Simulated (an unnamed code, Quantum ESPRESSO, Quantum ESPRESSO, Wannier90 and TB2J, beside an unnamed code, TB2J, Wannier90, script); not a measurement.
## TB2J couplings of VRu against the force theorem without a model

How far can couplings from a Wannier model of VRu be trusted?

Method: PBE, plane waves, collinear spins, in Quantum ESPRESSO, Wannier90 and TB2J, beside the unnamed code.

This account leaves out most program logs.

### 1. Starting point

The structure is cubic, space group Pm-3m (No. 221). The conventional cell has a = 2.990 Å, b = 2.990 Å, c = 2.990 Å, α = 90.00°, β = 90.00°, γ = 90.00°. Nearest to V lie 8 Ru at 2.59 Å. Nearest to Ru lie 8 V at 2.59 Å. Farther neighbours are not listed.

The cell is taken from the Crystallography Open Database. 

### 2. The magnetic state

Isotropic couplings come from the two spin channels of a collinear state, so this run has no spin–orbit coupling. It also sets the energy scale for the windows.

Starting order: parallel moments.

File scf.in:

```
&control
  calculation = 'scf', prefix = 'w', outdir = './tmp', pseudo_dir = './pseudo'
/
&system
  ibrav = 0, nat = 2, ntyp = 2
  ecutwfc = 57
  occupations = 'smearing', smearing = 'mv', degauss = 0.009996
  nbnd = 29
  nspin = 2
  starting_magnetization(1) = 0.173
  starting_magnetization(2) = 0.141
/
&electrons
  conv_thr = 1e-09, mixing_beta = 0.4, mixing_mode = 'plain', electron_maxstep = 100
/
CELL_PARAMETERS angstrom
 2.99000000 0.00000000 0.00000000
 0.00000000 2.99000000 0.00000000
 0.00000000 0.00000000 2.99000000
ATOMIC_SPECIES
 V 1.0 V.upf
 Ru 1.0 Ru.upf
ATOMIC_POSITIONS crystal
 V 0.50000000 0.50000000 0.50000000
 Ru 0.00000000 0.00000000 0.00000000
K_POINTS automatic
 7 7 7 0 0 0
```

Started as:

```console
OMP_NUM_THREADS=1 mpirun -n 2 pw.x -nk 2 -in scf.in > scf.out
```

Read from the output:

```
Fermi energy           : 21.17 eV
magnetization          : 0.51 μB
absolute magnetization : 0.68 μB
```

Spin moment in the sphere by atom:

| atom | spin moment in the sphere (μB) |
| --- | --- |
| V1 | 0.531 |
| Ru2 | -0.082 |

The largest moment ends at 0.53 μB, far under the largest typed one.

### 3. Non-self-consistent run

This interface needs every point of a uniform mesh, without symmetry, and many empty states for the outer window.

File nscf.in:

```
&control
  calculation = 'nscf', prefix = 'w', outdir = './tmp', pseudo_dir = './pseudo', verbosity = 'low'
/
&system
  ibrav = 0, nat = 2, ntyp = 2
  ecutwfc = 57
  occupations = 'smearing', smearing = 'mv', degauss = 0.009996
  nbnd = 46
  nspin = 2
  starting_magnetization(1) = 0.173
  starting_magnetization(2) = 0.141
  nosym = .true., noinv = .true.
/
&electrons
  conv_thr = 1e-09, mixing_beta = 0.4, mixing_mode = 'plain', electron_maxstep = 100, diago_full_acc = .true.
/
CELL_PARAMETERS angstrom
 2.99000000 0.00000000 0.00000000
 0.00000000 2.99000000 0.00000000
 0.00000000 0.00000000 2.99000000
ATOMIC_SPECIES
 V 1.0 V.upf
 Ru 1.0 Ru.upf
ATOMIC_POSITIONS crystal
 V 0.50000000 0.50000000 0.50000000
 Ru 0.00000000 0.00000000 0.00000000
K_POINTS crystal
125
 0.0000000000 0.0000000000 0.0000000000 0.00800000
 0.0000000000 0.0000000000 0.2000000000 0.00800000
 0.0000000000 0.0000000000 0.4000000000 0.00800000
 ... (the rest of the uniform mesh)
```

Started as:

```console
OMP_NUM_THREADS=1 mpirun -n 2 pw.x -nk 2 -in nscf.in > nscf.out
```

### 4. The interface to Wannier90, spin up

Overlaps and projections are written for Wannier90; the same call with spin_component = 'down' serves the other channel.

File pw2wan.in:

```
&inputpp
  outdir = './tmp', prefix = 'w', seedname = 'w_up'
  write_mmn = .true., write_amn = .true., spin_component = 'up'
/
```

Started as:

```console
OMP_NUM_THREADS=1 mpirun -n 2 pw2wannier90.x -in pw2wan.in > pw2wannier90_up.out
```

### 5. Wannier90, spin up

The subspace is chosen for smoothness across the zone with the frozen states kept; with no localisation steps the functions are the projections of the trial orbitals on that subspace.

File w_up.win:

```
num_wann = 18
num_bands = 38
exclude_bands = 1-8
dis_win_max = 69.94
dis_froz_max = 24.17
dis_num_iter = 100
dis_conv_tol = 1e-7
dis_mix_ratio = 0.8
num_iter = 0
conv_tol = 1e-6
conv_window = 4
num_print_cycles = 50
guiding_centres = true
write_hr = true
write_xyz = true
begin projections
f=0.500000,0.500000,0.500000:s;p;d
f=0.000000,0.000000,0.000000:s;p;d
end projections
begin unit_cell_cart
ang
 2.99000000 0.00000000 0.00000000
 0.00000000 2.99000000 0.00000000
 0.00000000 0.00000000 2.99000000
end unit_cell_cart
begin atoms_frac
V 0.50000000 0.50000000 0.50000000
Ru 0.00000000 0.00000000 0.00000000
end atoms_frac
mp_grid = 5 5 5
begin kpoints
 0.0000000000 0.0000000000 0.0000000000
 0.0000000000 0.0000000000 0.2000000000
 0.0000000000 0.0000000000 0.4000000000
 ... (the rest of the uniform mesh)
end kpoints
```

Started as:

```console
OMP_NUM_THREADS=1 mpirun -n 2 wannier90.x w_up > wannier90_up.out
```

This step gave:

```
gauge-invariant spread : 12.89 Å²
diagonal spread        : 0 Å²
off-diagonal spread    : 9.399 Å²
total spread           : 22.29 Å²
```

Interpolated by postw90 (geninterp) along a path through the zone, the model misses the run's bands near the Fermi energy by 14 meV r.m.s. (84 meV at most).

### 6. Wannier90, spin down

w_dn.win is the same file as w_up.win; the overlaps are those of the other spin channel.

Started as:

```console
OMP_NUM_THREADS=1 mpirun -n 2 wannier90.x w_dn > wannier90_dn.out
```

Numbers from this step:

```yaml
gauge_invariant_spread: 12.93 Å²
diagonal_spread: 0 Å²
off_diagonal_spread: 9.426 Å²
total_spread: 22.36 Å²
```

Interpolated by postw90 (geninterp) along a path through the zone, the model misses the run's bands near the Fermi energy by 17 meV r.m.s. (81 meV at most).

### 7. Couplings by TB2J, mesh 5×5×5

TB2J builds Green's functions from the two spin models and rotates the on-site exchange splitting of each magnetic atom.

Started as:

```console
OMP_NUM_THREADS=1 wann2J.py --posfile POSCAR --efermi 21.1653 --kmesh 5 5 5 --elements Ru V --prefix_up w_up --prefix_down w_dn --emin -9.3 --nz 60 --rcut 8 --np 1 --output_path TB2J_results > tb2j.out
```

exchange.out, its first lines:

```text
==========================================================================================
Information:
Exchange parameters generated by TB2J 0.9.22
 Input from collinear Wannier90 data.
 Tight binding data from ./.
 Prefix of wannier function files:w_up and w_dn.
Warning: Please check if the noise level of Wannier function Hamiltonian to make sure it is much smaller than the exchange values.

Wannier90 WS interpolation: global ndegen Wigner-Seitz weights (scheme 1).

==========================================================================================
Cell (Angstrom):
2.99000000  0.00000000  0.00000000
0.00000000  2.99000000  0.00000000
0.00000000  0.00000000  2.99000000

==========================================================================================
Atoms:
(Note: charge and magmoms only count the wannier functions.)
Atom number        x             y             z       w_charge  w_magmom
V1              1.49500000    1.49500000    1.49500000    4.8402    0.6076
Ru1             0.00000000    0.00000000    0.00000000    8.1376   -0.1301
Total                                                    12.9778    0.4775

==========================================================================================
Orbitals used in decomposition:
The name of the orbitals for the decomposition:
V1 : ['orb_1', 'orb_2', 'orb_3', 'orb_4', 'orb_5', 'orb_6', 'orb_7', 'orb_8', 'orb_9']
Ru1 : ['orb_1', 'orb_2', 'orb_3', 'orb_4', 'orb_5', 'orb_6', 'orb_7', 'orb_8', 'orb_9']

==========================================================================================
Exchange:
    i      j          R        J_iso(meV)          vector          distance(A)
----------------------------------------------------------------------------------------
   Ru1   V1    ( -1,  -1,  -1) -0.1698   (-1.495, -1.495, -1.495)  2.589
J_iso: -0.1698
Combined J tensor (meV) [J = Jiso*I + DMI_antisymmetric + Jani_symmetric]:
[[-0.17  0.    0.  ]
 [ 0.   -0.17  0.  ]
 [ 0.    0.   -0.17]]
----------------------------------------------------------------------------------------
   Ru1   V1    ( -1,  -1,   0) -0.1698   (-1.495, -1.495,  1.495)  2.589
J_iso: -0.1698
Combined J tensor (meV) [J = Jiso*I + DMI_antisymmetric + Jani_symmetric]:
[[-0.17  0.    0.  ]
 [ 0.   -0.17  0.  ]
 [ 0.    0.   -0.17]]
----------------------------------------------------------------------------------------
   Ru1   V1    ( -1,   0,  -1) -0.1698   (-1.495,  1.495, -1.495)  2.589
J_iso: -0.1698
Combined J tensor (meV) [J = Jiso*I + DMI_antisymmetric + Jani_symmetric]:
[[-0.17  0.    0.  ]
 [ 0.   -0.17  0.  ]
 [ 0.    0.   -0.17]]
----------------------------------------------------------------------------------------
   Ru1   V1    ( -1,   0,   0) -0.1698   (-1.495,  1.495,  1.495)  2.589
J_iso: -0.1698
Combined J tensor (meV) [J = Jiso*I + DMI_antisymmetric + Jani_symmetric]:
[[-0.17  0.    0.  ]
 [ 0.   -0.17  0.  ]
```

### 8. Couplings by TB2J, mesh 9×9×9

A finer mesh tests the convergence of the sums.

Started as:

```console
OMP_NUM_THREADS=1 wann2J.py --posfile POSCAR --efermi 21.1653 --kmesh 9 9 9 --elements Ru V --prefix_up w_up --prefix_down w_dn --emin -9.3 --nz 60 --rcut 8 --np 1 --output_path TB2J_results > tb2j.out
```

### 9. The force theorem without a model

File input.yaml:

```yaml
crystal:
  lattice:
    - [2.99, 0.0, 0.0]
    - [0.0, 2.99, 0.0]
    - [0.0, 0.0, 2.99]
  atoms:
    - { symbol: V, position: [0.5, 0.5, 0.5], spin: 1.5 }
    - { symbol: Ru, position: [0.0, 0.0, 0.0], spin: 1.5 }
magnetization:
  spin_polarized: true
kpoints:
  mp_grid: { grid: [7, 7, 7] }
scf:
  occupations: { method: fermi_dirac, width: 0.1 }
  max_iter: 120
hamiltonian:
  xc: pbe
output:
  eigenstates:
    nscf_kmesh: { grid: [9, 9, 9] }
    top_band: c43
    exchange_couplings: { magnetic: [{ species: Ru }, { species: V }], moments: rigid }
```

Started as:

```console
dft run input.yaml --threads 2 --pin off --max-ram 5120MiB --backend cpu --events-out ev --progress --plain --runs-dir out
```

It took 3.2 s on 2 threads; peak memory 0.31 GiB.

The run ended with an error.

The program's message: “Error: eigenstates: the calculation of exchange couplings failed: output.eigenstates.exchange_couplings.magnetic names atoms without a moment: [0, 1], counted from 0. Name the atoms whose moments the …”

### 10. Results

| Item | Value |
| --- | --- |
| check of the couplings | not completed |

The reference run failed, so the TB2J couplings stand unchecked.

[Logs and program files are shortened in this print: banners, set-up blocks, solver, clock and traceback lines can be left out without a mark of their own.]

[Logs are printed without paths, hosts, clocks, repeated set-up lines and the standing remarks that a program may print on its own settings, such as how far it seeks lower states.]

[Hosts, paths, dates, database ids (printed as entryN), source tags and the programs' standing remarks are cut or masked in the printed files.]

[Where a cell is said to come from a database of computed structures, the database is the Materials Project.]

[Lattice constants of own cells that a recipe calls measured were typed without a cited source.]

[This study's Quantum ESPRESSO runs used version 7.5.]
